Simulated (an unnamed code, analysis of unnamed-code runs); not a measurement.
**Al2HgS4 (Fd-3m), nudged elastic band: S_i by the interstitialcy path (q = −2)**

How high is the barrier when S changes place in Al2HgS4 (Fd-3m)? The case: S_i by the interstitialcy path, charge −2, in a cell of 56 host atoms with 1 S put in.

Calculated with the unnamed code; plane-wave PAW DFT, PBEsol; nudged elastic band between two relaxed defect structures at fixed charge in a uniform background.

**1. Set-up**

The cell holds 57 atoms: 16 Al, 8 Hg and 33 S. Cell: a = 10.268 Å, b = 10.268 Å, c = 10.268 Å, α = 90.0°, β = 90.0°, γ = 90.0°. It derives from Al2HgS4 (space group Fd-3m). Nearest the centre at fractional (0.779, 0.596, 0.617): S28 at 1.15 Å, S57 at 1.15 Å, Hg20 at 2.11 Å, Al11 at 2.48 Å, Al8 at 2.69 Å, S47 at 2.82 Å, S52 at 3.04 Å, Hg24 at 3.26 Å. The cell carries charge −2.

The cell's shortest repeat is 10.3 Å.

**2. Relaxation of the start point, charge −2**

The ends come first: from an unrelaxed start the top is counted from too high an energy, and the barrier comes out too low. Small random displacements break the symmetry of the ideal sites, so that the defect can distort if it gains by it. The charge of −2 is set by the electron count, and a uniform background keeps the cell neutral.

File qm2.start/input.yaml:

```yaml
crystal:
  lattice:
    - [10.26848269, 0.0, 0.0]
    - [0.0, 10.26848269, 0.0]
    - [0.0, 0.0, 10.26848269]
  atoms:
    - { symbol: Al, position: [0.125, 0.375, 0.375] }
    - { symbol: Al, position: [0.125, 0.875, 0.875] }
    - { symbol: Al, position: [0.625, 0.375, 0.875] }
    - { symbol: Al, position: [0.625, 0.875, 0.375] }
    - { symbol: Al, position: [0.375, 0.125, 0.375] }
    - { symbol: Al, position: [0.375, 0.625, 0.875] }
    - { symbol: Al, position: [0.875, 0.125, 0.875] }
    - { symbol: Al, position: [0.875, 0.625, 0.375] }
    - { symbol: Al, position: [0.375, 0.375, 0.125] }
    - { symbol: Al, position: [0.375, 0.875, 0.625] }
    - { symbol: Al, position: [0.875, 0.375, 0.625] }
    - { symbol: Al, position: [0.875, 0.875, 0.125] }
    - { symbol: Al, position: [0.125, 0.125, 0.125] }
    - { symbol: Al, position: [0.125, 0.625, 0.625] }
    - { symbol: Al, position: [0.625, 0.125, 0.625] }
    - { symbol: Al, position: [0.625, 0.625, 0.125] }
    - { symbol: Hg, position: [0.25, 0.25, 0.75] }
    - { symbol: Hg, position: [0.25, 0.75, 0.25] }
    - { symbol: Hg, position: [0.75, 0.25, 0.25] }
    - { symbol: Hg, position: [0.75, 0.75, 0.75] }
    - { symbol: Hg, position: [0.0, 0.0, 0.5] }
    - { symbol: Hg, position: [0.0, 0.5, 0.0] }
    - { symbol: Hg, position: [0.5, 0.0, 0.0] }
    - { symbol: Hg, position: [0.5, 0.5, 0.5] }
    - { symbol: S, position: [0.38972274, 0.11027726, 0.61027726] }
    - { symbol: S, position: [0.38972274, 0.61027726, 0.11027726] }
    - { symbol: S, position: [0.88972274, 0.11027726, 0.11027726] }
    - { symbol: S, position: [0.88972274, 0.61027726, 0.61027726] }
    - { symbol: S, position: [0.11027726, 0.38972274, 0.61027726] }
    - { symbol: S, position: [0.11027726, 0.88972274, 0.11027726] }
    - { symbol: S, position: [0.61027726, 0.38972274, 0.11027726] }
    - { symbol: S, position: [0.61027726, 0.88972274, 0.61027726] }
    - { symbol: S, position: [0.11027726, 0.11027726, 0.88972274] }
    - { symbol: S, position: [0.11027726, 0.61027726, 0.38972274] }
    - { symbol: S, position: [0.61027726, 0.11027726, 0.38972274] }
    - { symbol: S, position: [0.61027726, 0.61027726, 0.88972274] }
    - { symbol: S, position: [0.38972274, 0.38972274, 0.88972274] }
    - { symbol: S, position: [0.38972274, 0.88972274, 0.38972274] }
    - { symbol: S, position: [0.88972274, 0.38972274, 0.38972274] }
    - { symbol: S, position: [0.88972274, 0.88972274, 0.88972274] }
    - { symbol: S, position: [0.36027726, 0.13972274, 0.13972274] }
    - { symbol: S, position: [0.36027726, 0.63972274, 0.63972274] }
    - { symbol: S, position: [0.86027726, 0.13972274, 0.63972274] }
    - { symbol: S, position: [0.86027726, 0.63972274, 0.13972274] }
    - { symbol: S, position: [0.13972274, 0.36027726, 0.13972274] }
    - { symbol: S, position: [0.13972274, 0.86027726, 0.63972274] }
    - { symbol: S, position: [0.63972274, 0.36027726, 0.63972274] }
    - { symbol: S, position: [0.63972274, 0.86027726, 0.13972274] }
    - { symbol: S, position: [0.13972274, 0.13972274, 0.36027726] }
    - { symbol: S, position: [0.13972274, 0.63972274, 0.86027726] }
    - { symbol: S, position: [0.63972274, 0.13972274, 0.86027726] }
    - { symbol: S, position: [0.63972274, 0.63972274, 0.36027726] }
    - { symbol: S, position: [0.36027726, 0.36027726, 0.36027726] }
    - { symbol: S, position: [0.36027726, 0.86027726, 0.86027726] }
    - { symbol: S, position: [0.86027726, 0.36027726, 0.86027726] }
    - { symbol: S, position: [0.86027726, 0.86027726, 0.36027726] }
    - { symbol: S, position: [0.66762, 0.58238, 0.625] }
total_charge: -2
basis:
  ecutwfc: 420
  xc_grid: 2
hamiltonian:
  xc: pbesol
kpoints:
  mp_grid: { grid: [1, 1, 1], shift: [0.25, 0.25, 0.25] }
scf:
  occupations: { method: fixed }
  max_iter: 120
output:
  forces: true
relax:
  f_tol: 0.02
  max_steps: 70
  random_displacement: { amplitude: 0.03, seed: 5463 }
```

Command:

```console
$ dft run input.yaml --threads 32 --pin off --max-ram 84787MiB --backend cuda --events-out ev --progress --plain --runs-dir out --max-vram 78GiB
```

Numbers of over 12 decimals in the logs are rounded to 6 here.

What it wrote:

```text
[... repeated set-up lines and file paths are left out, and long positions are rounded to six places ...]
The last accepted step is kept in <dir> (removed where the run ends without a failure and the disk answers)
Engine: dft, aarch64-unknown-linux-gnu
Pseudopotentials: kind: paw
Pseudopotential: Al, paw, valence charge 3, recommended cutoff 420 eV (normal), Al.paw
Pseudopotential: Hg, paw, valence charge 20, recommended cutoff 420 eV (normal), Hg.paw
Pseudopotential: S, paw, valence charge 6, recommended cutoff 420 eV (normal), S.paw
Functional definition: PBEsol
  exchange = pbesol_x
  correlation = pbesol_c
[...]
Crystal: 57 atoms, lattice volume = 1082.727 Å³
Basis set: ecut = 420 eV, 21247 PW (Γ), exchange–correlation on 144×144×144 points (8 copies of the dense FFT grid, shifted against one another)
Bands: 261, of which v1, the nominal top of the filled ones, is band 204 counted from 1 (203 counted from 0)
Symmetry: 1 space group operations
k-points: 1
Non-local potential: Al, projectors of the file, l = 0: 2, l = 1: 2, l = 2: 1
Non-local potential: Hg, projectors of the file, l = 0: 3, l = 1: 2, l = 2: 2, l = 3: 1
Non-local potential: S, projectors of the file, l = 0: 2, l = 1: 2, l = 2: 2
PAW form: soft (Blöchl's): semilocal exchange-correlation on the pseudo side does not see the compensation charge
PAW frozen core: Al, regenerated for the run's functional, and the local potential with it (the file was generated under x = pbe(κ = 0.804, μ = 0.219515), c = pbe(β = 0.066725))
PAW frozen core: Hg, regenerated for the run's functional, and the local potential with it (the file was generated under x = pbe(κ = 0.804, μ = 0.219515), c = pbe(β = 0.066725))
PAW frozen core: S, regenerated for the run's functional, and the local potential with it (the file was generated under x = pbe(κ = 0.804, μ = 0.219515), c = pbe(β = 0.066725))
PAW one-centre angular grid: Al, 110 points (default); XC on 64 Gauss nodes
PAW one-centre angular grid: Hg, 590 points (default); XC on 64 Gauss nodes
PAW one-centre angular grid: S, 110 points (default); XC on 64 Gauss nodes
Initial density: superposition of atomic densities (neutral atoms scaled as one to the charged cell's electrons: chi_scale 0, normalization atom), corrected by the library's trained network
Initial wavefunctions: pseudopotential atomic-orbital guess
[...]
Functional: x = pbesol(κ = 0.804, μ = 0.123457), c = pbesol(β = 0.046)
SCF iter   1: F=—  HF=-146965.411205 eV  |F-HF|=—  |Δ(HF+E_count)|=         —  Δρ=1.59e-2  dr2=4.87e0  ethr=1.77e-3  ⟨swp⟩=5.0  Hψ=811  notcnv=0  defer=53
preconditioner: auto → Resta (q_TF=auto, 2.319 Å⁻¹)  ε∞=5.2  [insulator: Δε(μ)=0.783 eV  Ē_g=10.244 eV  n_scr=250 (ndim 8)  ℏωp=20.9 eV  f_vac=0.000  ε∞_Penn≈5.2]
SCF iter   2: F=—  HF=-146964.162804 eV  |F-HF|=—  |Δ(HF+E_count)|=    1.25e0  Δρ=4.19e-3  dr2=2.98e-1  ethr=1.19e-3  ⟨swp⟩=3.0  Hψ=419  notcnv=0  defer=53
[...]
SCF iter   7: F=-146964.103701 eV  HF=-146964.103702 eV  |F-HF|=6.71e-7  |Δ(HF+E_count)|=   2.09e-5  Δρ=1.56e-5  dr2=4.55e-6  ethr=2.45e-9  ⟨swp⟩=4.0  Hψ=804  notcnv=0
SCF 1 converged in 7 iterations: F = -146964.103701 eV  dr2 = 4.55e-6
  greatest PAW one-centre occupation: 1.000 electrons in one spin orbital (limit 2), on the Hg atom at site 23 (counted from 0), in its partial waves of l = 0
relax step   1: F+E_penalty+E_count = -146964.10370116 eV  Δ(F+E_penalty+E_count) = +0.000e0 eV  max|allowed force component| = 3.680e0 eV/Å  Δτ_max = 0.0000 Å  (7 SCF iters, dr2 threshold 1.00e-5 eV, accepted)
[... the SCF cycles and remarks between the steps are left out from here to the last step ...]
relax step   2: F+E_penalty+E_count = -146965.94874789 eV  Δ(F+E_penalty+E_count) = -1.845e0 eV  max|allowed force component| = 1.540e0 eV/Å  Δτ_max = 0.1729 Å  (5 SCF iters, dr2 threshold 1.00e-4 eV, accepted)
relax step   3: F+E_penalty+E_count = -146966.34723933 eV  Δ(F+E_penalty+E_count) = -3.985e-1 eV  max|allowed force component| = 3.203e-1 eV/Å  Δτ_max = 0.1533 Å  (5 SCF iters, dr2 threshold 1.00e-4 eV, accepted)
relax step   4: F+E_penalty+E_count = -146966.42452836 eV  Δ(F+E_penalty+E_count) = -7.729e-2 eV  max|allowed force component| = 2.790e-1 eV/Å  Δτ_max = 0.1181 Å  (5 SCF iters, dr2 threshold 6.41e-6 eV, accepted)
relax step   5: F+E_penalty+E_count = -146966.51908624 eV  Δ(F+E_penalty+E_count) = -9.456e-2 eV  max|allowed force component| = 2.893e-1 eV/Å  Δτ_max = 0.1576 Å  (6 SCF iters, dr2 threshold 4.87e-6 eV, accepted)
relax step   6: F+E_penalty+E_count = -146966.66517054 eV  Δ(F+E_penalty+E_count) = -1.461e-1 eV  max|allowed force component| = 1.910e-1 eV/Å  Δτ_max = 0.1949 Å  (5 SCF iters, dr2 threshold 6.35e-5 eV, accepted)
relax step   7: F+E_penalty+E_count = -146966.66249740 eV  Δ(F+E_penalty+E_count) = +2.673e-3 eV  max|allowed force component| = 7.695e-1 eV/Å  Δτ_max = 0.1700 Å  (5 SCF iters, dr2 threshold 1.59e-5 eV, rejected (line search))
relax step   8: F+E_penalty+E_count = -146966.74305826 eV  Δ(F+E_penalty+E_count) = -7.789e-2 eV  max|allowed force component| = 2.154e-1 eV/Å  Δτ_max = 0.0829 Å  (7 SCF iters, accepted)
relax step   9: F+E_penalty+E_count = -146966.76685085 eV  Δ(F+E_penalty+E_count) = -2.379e-2 eV  max|allowed force component| = 9.916e-2 eV/Å  Δτ_max = 0.1000 Å  (5 SCF iters, dr2 threshold 2.02e-5 eV, accepted)
relax step  10: F+E_penalty+E_count = -146966.76817227 eV  Δ(F+E_penalty+E_count) = -1.321e-3 eV  max|allowed force component| = 9.513e-2 eV/Å  Δτ_max = 0.0432 Å  (5 SCF iters, dr2 threshold 2.08e-6 eV, accepted)
relax step  11: F+E_penalty+E_count = -146966.77058424 eV  Δ(F+E_penalty+E_count) = -2.412e-3 eV  max|allowed force component| = 4.750e-2 eV/Å  Δτ_max = 0.0441 Å  (5 SCF iters, dr2 threshold 1.92e-6 eV, accepted)
relax step  12: F+E_penalty+E_count = -146966.77303577 eV  Δ(F+E_penalty+E_count) = -2.452e-3 eV  max|allowed force component| = 2.464e-2 eV/Å  Δτ_max = 0.0225 Å  (5 SCF iters, dr2 threshold 5.63e-7 eV, accepted)
[...]
relax step  13: F+E_penalty+E_count = -146966.77349946 eV  Δ(F+E_penalty+E_count) = -4.637e-4 eV  max|allowed force component| = 4.507e-3 eV/Å  Δτ_max = 0.0047 Å  (5 SCF iters, accepted)
[...]
atoms:
    - { symbol: Al, position: [0.122213, 0.374345, 0.380598] }
    - { symbol: Al, position: [0.130139, 0.877036, 0.873309] }
    - { symbol: Al, position: [0.617940, 0.369037, 0.872958] }
    - { symbol: Al, position: [0.625149, 0.872328, 0.367955] }
    - { symbol: Al, position: [0.372793, 0.119609, 0.375455] }
    - { symbol: Al, position: [0.377522, 0.624639, 0.881009] }
    - { symbol: Al, position: [0.875419, 0.127691, 0.868155] }
    - { symbol: Al, position: [0.880967, 0.631773, 0.375798] }
    - { symbol: Al, position: [0.372345, 0.374122, 0.123882] }
    - { symbol: Al, position: [0.375633, 0.874222, 0.624402] }
    - { symbol: Al, position: [0.828168, 0.421612, 0.624408] }
    - { symbol: Al, position: [0.875611, 0.877457, 0.124977] }
    - { symbol: Al, position: [0.121154, 0.128633, 0.124382] }
    - { symbol: Al, position: [0.145658, 0.621767, 0.623086] }
    - { symbol: Al, position: [0.627957, 0.104344, 0.625598] }
    - { symbol: Al, position: [0.626838, 0.622837, 0.124472] }
    - { symbol: Hg, position: [0.252443, 0.251638, 0.740527] }
    - { symbol: Hg, position: [0.249234, 0.752484, 0.244778] }
    - { symbol: Hg, position: [0.751123, 0.254128, 0.258505] }
    - { symbol: Hg, position: [0.760625, 0.758804, 0.760516] }
    - { symbol: Hg, position: [-0.001842, -0.002561, 0.508303] }
    - { symbol: Hg, position: [-0.004327, 0.498675, -0.009731] }
    - { symbol: Hg, position: [0.497463, 0.000564, 0.003996] }
    - { symbol: Hg, position: [0.490908, 0.489550, 0.488110] }
    - { symbol: S, position: [0.385826, 0.102741, 0.608118] }
    - { symbol: S, position: [0.387597, 0.607746, 0.113434] }
    - { symbol: S, position: [0.888318, 0.115235, 0.108545] }
    - { symbol: S, position: [0.929457, 0.634209, 0.607122] }
    - { symbol: S, position: [0.112376, 0.390890, 0.609952] }
    - { symbol: S, position: [0.110302, 0.893413, 0.108394] }
    - { symbol: S, position: [0.608383, 0.383093, 0.110677] }
    - { symbol: S, position: [0.607757, 0.883915, 0.605369] }
    - { symbol: S, position: [0.110765, 0.113611, 0.888098] }
    - { symbol: S, position: [0.117536, 0.607878, 0.381830] }
    - { symbol: S, position: [0.608675, 0.104876, 0.384854] }
    - { symbol: S, position: [0.608633, 0.608260, 0.903097] }
    - { symbol: S, position: [0.385711, 0.387338, 0.891945] }
    - { symbol: S, position: [0.389568, 0.887337, 0.386724] }
    - { symbol: S, position: [0.884693, 0.398040, 0.399145] }
    - { symbol: S, position: [0.895021, 0.893630, 0.892163] }
    - { symbol: S, position: [0.356387, 0.139439, 0.140362] }
    - { symbol: S, position: [0.366013, 0.642082, 0.643456] }
    - { symbol: S, position: [0.858875, 0.137631, 0.638753] }
    - { symbol: S, position: [0.866646, 0.641413, 0.138139] }
    - { symbol: S, position: [0.134522, 0.361457, 0.140229] }
    - { symbol: S, position: [0.147066, 0.863966, 0.640664] }
    - { symbol: S, position: [0.615319, 0.320545, 0.641628] }
    - { symbol: S, position: [0.642024, 0.862141, 0.135495] }
    - { symbol: S, position: [0.136215, 0.138989, 0.360664] }
    - { symbol: S, position: [0.144957, 0.641131, 0.863925] }
    - { symbol: S, position: [0.641906, 0.132389, 0.866902] }
    - { symbol: S, position: [0.641563, 0.641110, 0.345893] }
    - { symbol: S, position: [0.356221, 0.354704, 0.356628] }
    - { symbol: S, position: [0.362442, 0.860231, 0.862110] }
    - { symbol: S, position: [0.851729, 0.365141, 0.849664] }
    - { symbol: S, position: [0.862463, 0.864022, 0.356931] }
    - { symbol: S, position: [0.670849, 0.578921, 0.624679] }
```

It took 6.1 s on 1 × NVIDIA GB200 with 32 threads of Arm Neoverse V2, shared host; peak memory 1.3 GiB; 26 s of CPU time.

Step by step:

```csv
step,energy less that of the first step (eV),largest force component (eV/Å)
1,0.0000,3.6803
3,-2.2435,0.3203
5,-2.4154,0.2893
7,-2.5588,0.7695
9,-2.6632,0.0992
11,-2.6669,0.0475
13,-2.6698,0.0045
```

Relaxation step 7 was tried and not accepted.

The atoms that moved most (Å, from the sites as typed, ahead of the random displacement, the mean shift of all atoms taken out):

```
atom      dx      dy      dz  length
Al11  -0.479   0.479   0.000   0.677
 S28   0.410   0.246  -0.026   0.479
 S47  -0.249  -0.408   0.026   0.478
Al14   0.214  -0.033  -0.014   0.217
Al15   0.032  -0.212   0.012   0.215
Hg20   0.111   0.090   0.114   0.183
Hg24  -0.091  -0.107  -0.116   0.183
 S36  -0.015  -0.021   0.143   0.146
```

Neighbours of S57 at the end:

| atom | distance (Å) |
| --- | --- |
| Al11 | 2.284 |
| Hg20 | 2.491 |
| Hg24 | 2.495 |
| S47 | 2.719 |
| S28 | 2.721 |
| S36 | 2.945 |
| S52 | 2.948 |
| S42 | 3.202 |
| S32 | 3.204 |

Read from the output:

| Property | Result |
| --- | --- |
| free energy | -146966.7735 eV |
| r.m.s. move of the farther half of the atoms | 0.07100 Å |
| largest move from the ideal geometry of this structure, a common shift of the far atoms taken out | 0.6742 Å |

The relaxation gained 2.670 eV and ended with a largest force component of 0.0045 eV/Å.

(Continued in part 2 of 3.)

[Logs are printed without paths, hosts, clocks, repeated set-up lines and the standing remarks that a program may print on its own settings, such as how far it seeks lower states.]

[Hosts, paths, dates, database ids (printed as entryN), source tags and the programs' standing remarks are cut or masked in the printed files.]
